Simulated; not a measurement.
# Magnetic state of GdP from several starts

A self-consistent run ends on one state, which hangs on the start. Several orders of GdP are therefore started and their energies compared.

Method: PBE with U = 6 eV on Gd f; plane-wave spin-polarised DFT, collinear, PAW, self-consistent single point; PAW set soft_1.

Most raw output is cut from this account.

**1. The structure**

Symmetry: Fm-3m, No. 225, cubic system. The conventional cell has a = 5.740 Å, b = 5.740 Å, c = 5.740 Å, α = 90.00°, β = 90.00°, γ = 90.00°. Gd has 6 P at 2.87 Å nearest. Nearest to P lie 6 Gd at 2.87 Å. Farther neighbours are not listed.

Structure file:

```cif
data_structure
_symmetry_space_group_name_H-M 'P 1'
_symmetry_Int_Tables_number 1
_cell_length_a 4.0587
_cell_length_b 4.0587
_cell_length_c 4.0587
_cell_angle_alpha 60.000
_cell_angle_beta 60.000
_cell_angle_gamma 60.000
_cell_volume 47.28
loop_
_atom_site_label
_atom_site_type_symbol
_atom_site_fract_x
_atom_site_fract_y
_atom_site_fract_z
_atom_site_occupancy
Gd1 Gd 0.00000 0.00000 0.00000 1
P2 P 0.50000 0.50000 0.50000 1
```

**2. Run 1 (ferro +)**

The first start has every moment pointing the same way.

The input, input.yaml:

```yaml
crystal:
  lattice:
    - [0.0, 2.8699375197, 2.8699375197]
    - [2.8699375197, 0.0, 2.8699375197]
    - [2.8699375197, 2.8699375197, 0.0]
  atoms:
    - { symbol: Gd, position: [0.0, 0.0, 0.0], spin: 7.0 }
    - { symbol: P, position: [0.5, 0.5, 0.5] }
magnetization:
  spin_polarized: true
kpoints:
  mp_grid: { grid: [10, 10, 10] }
hamiltonian:
  xc: pbe
  hubbard:
    sites: [{ species: Gd, l: f, u_eff: 6.0 }]
    projectors: ortho-atomic
  pseudopotentials: { kind: paw, paw: { folder: soft_1 } }
scf:
  occupations: { method: fermi_dirac, width: 0.05 }
  lower_state_search: "off"
checkpoint:
  write: ground.run
  compress: false
  write_wavefunctions: false
  write_every: 100000
```

Run with:

```sh
$ dft run input.yaml --threads 4 --pin off --max-ram 8192MiB --backend cpu --events-out ev --progress --plain --runs-dir out
```

It took 3 s on 4 threads of Arm Neoverse V1, shared host; peak memory 0.4 GiB; 7.3 s of CPU time.

Site moment by atom:

| atom | site moment (μB) |
| --- | --- |
| Gd1 | 7.01 |
| P2 | -0.11 |

The run ends ferromagnetic, with moments up to 7.01 μB.

**3. Order 2, typed as antiferro q=(0,0,1/2) +−**

Wavevectors q are in fractions of the reciprocal vectors of the first cell as typed.

Opposed moments come next; the k mesh has the same density, so that energies compare.

The cell is doubled to 4 atoms to hold this order.

input.yaml, the sections that differ from step 2:

```yaml
crystal:
  lattice:
    - [0.0, 2.8699375197, 2.8699375197]
    - [2.8699375197, 0.0, 2.8699375197]
    - [5.7398750394, 5.7398750394, 0.0]
  atoms:
    - { symbol: Gd, position: [0.0, 0.0, 0.0], spin: 7.0 }
    - { symbol: Gd, position: [0.0, 0.0, 0.5], spin: -7.0 }
    - { symbol: P, position: [0.5, 0.5, 0.25] }
    - { symbol: P, position: [0.5, 0.5, 0.75] }
kpoints:
  mp_grid: { grid: [10, 10, 5] }
# magnetization, hamiltonian, scf, checkpoint: as in step 2
```

It took 6.8 s on 4 threads; peak memory 0.68 GiB; 26 s of CPU time.

Site moment by atom:

| atom | site moment (μB) |
| --- | --- |
| Gd1 | 7.03 |
| Gd2 | -7.03 |
| P3 | 0.00 |
| P4 | 0.00 |

The run ends antiferromagnetic, with moments up to 7.03 μB, 2.26 meV an atom below the first run in free energy.

**4. Order 3, typed as antiferro q=(0,1/2,1/2) +−**

The density is converged from the given moments; the state reached depends on that start.

This order needs a doubled cell of 4 atoms.

This run holds the same structure in another cell (b 4.059 → 8.117 Å, c 8.117 → 7.030 Å, α 60.0 → 30.0°, β 60.0 → 54.7°).

input.yaml, the sections that differ from step 3:

```yaml
crystal:
  lattice:
    - [0.0, 2.8699375197, 2.8699375197]
    - [5.7398750394, 0.0, 5.7398750394]
    - [5.7398750394, 2.8699375197, 2.8699375197]
  atoms:
    - { symbol: Gd, position: [0.0, 0.0, 0.0], spin: 7.0 }
    - { symbol: Gd, position: [0.0, 0.5, 0.0], spin: -7.0 }
    - { symbol: P, position: [0.5, 0.0, 0.5] }
    - { symbol: P, position: [0.5, 0.5, 0.5] }
kpoints:
  mp_grid: { grid: [10, 5, 10] }
# magnetization, hamiltonian, scf, checkpoint: as in step 3
```

Wall time 5.4 s (4 threads); peak memory 0.69 GiB.

Site moment by atom:

| atom | site moment (μB) |
| --- | --- |
| Gd1 | 7.02 |
| Gd2 | -7.02 |
| P3 | 0.04 |
| P4 | -0.04 |

The run ends antiferromagnetic, with moments up to 7.02 μB, 0.337 meV an atom below the first run in free energy.

**5. The states side by side**

Lowest of the starts tried; no proof of the ground state. Ranking, by row:

```
               typed order        final state  order kept  energy over the lowest (meV an atom)  energy (meV a magnetic atom)  largest moment (μB)  net moment (μB a cell)  atoms
  antiferro q=(0,0,1/2) +-  antiferromagnetic         yes                                     0                             0                7.031                       0      4
antiferro q=(0,1/2,1/2) +-  antiferromagnetic         yes                                 1.919                         3.838                7.019                       0      4
                   ferro +      ferromagnetic         yes                                 2.256                         4.512                7.011                   6.997      2
```

**6. Against a Heisenberg model**

Couplings from a run on the lowest state (constrained moments), the nearest shells, then any above a tenth of the largest J:

```csv
pair,distance (Å),mean J (meV),range within the shell (meV)
Gd–Gd,4.06,0.0683,0.034
Gd–Gd,5.74,-0.386,0
Gd–Gd,7.03,-0.0120,0
Gd–Gd,8.12,0.0242,0
Gd–Gd,9.08,-0.00698,0
Gd–Gd,9.94,0.00287,0
```

With E = −Σ J e·e over ordered pairs, summed pair by pair out to 10.74 Å, the orders cost (meV a magnetic atom):

```csv
typed order,self-consistent,from the couplings
"antiferro q=(0,0,1/2) +-",0.0,0.0
"antiferro q=(0,1/2,1/2) +-",3.8,4.9
ferro +,4.5,4.5
```

**7. What came out**

- lowest state found: antiferromagnetic (typed antiferro q=(0,0,1/2) +−)
- largest site moment in that state: 7.03 μB
- net moment a cell in that state: 0 μB
- next state: antiferromagnetic, 3.84 meV a magnetic atom higher

In words: Of the runs that finished, the antiferromagnetic state from the start «antiferro q=(0,0,1/2) +−» lies lowest, with moments up to 7.03 μB, 3.8 meV a magnetic atom below the next, another antiferromagnetic state. The moments on Gd change by no more than 1 % between the orders, so they keep their size. The couplings rank the orders otherwise than the self-consistent runs; why was not tested.

**Limits.** Only free energies at a smearing of 0.05 eV are compared; with states at the Fermi level the differences shift at zero width. Only 3 distinct collinear end states were compared; further patterns, canted and longer-period orders are not in the ranking. The cell is a computed entry of a database, at its computed volume; whether it is the phase that this substance takes at low temperature was not checked, so the results belong to this structure alone. The program's own search for lower states was off in the run that this rests on. The 4f shell is half filled, so it carries no orbital moment to first order.

[Logs and program files are shortened in this print: banners, set-up blocks, solver, clock and traceback lines can be left out without a mark of their own.]

[Logs are printed without paths, hosts, clocks, repeated set-up lines and the standing remarks that a program may print on its own settings, such as how far it seeks lower states.]

[Hosts, paths, dates, database ids (printed as entryN), source tags and the programs' standing remarks are cut or masked in the printed files.]

[Where a cell is said to come from a database of computed structures, the database is the Materials Project.]
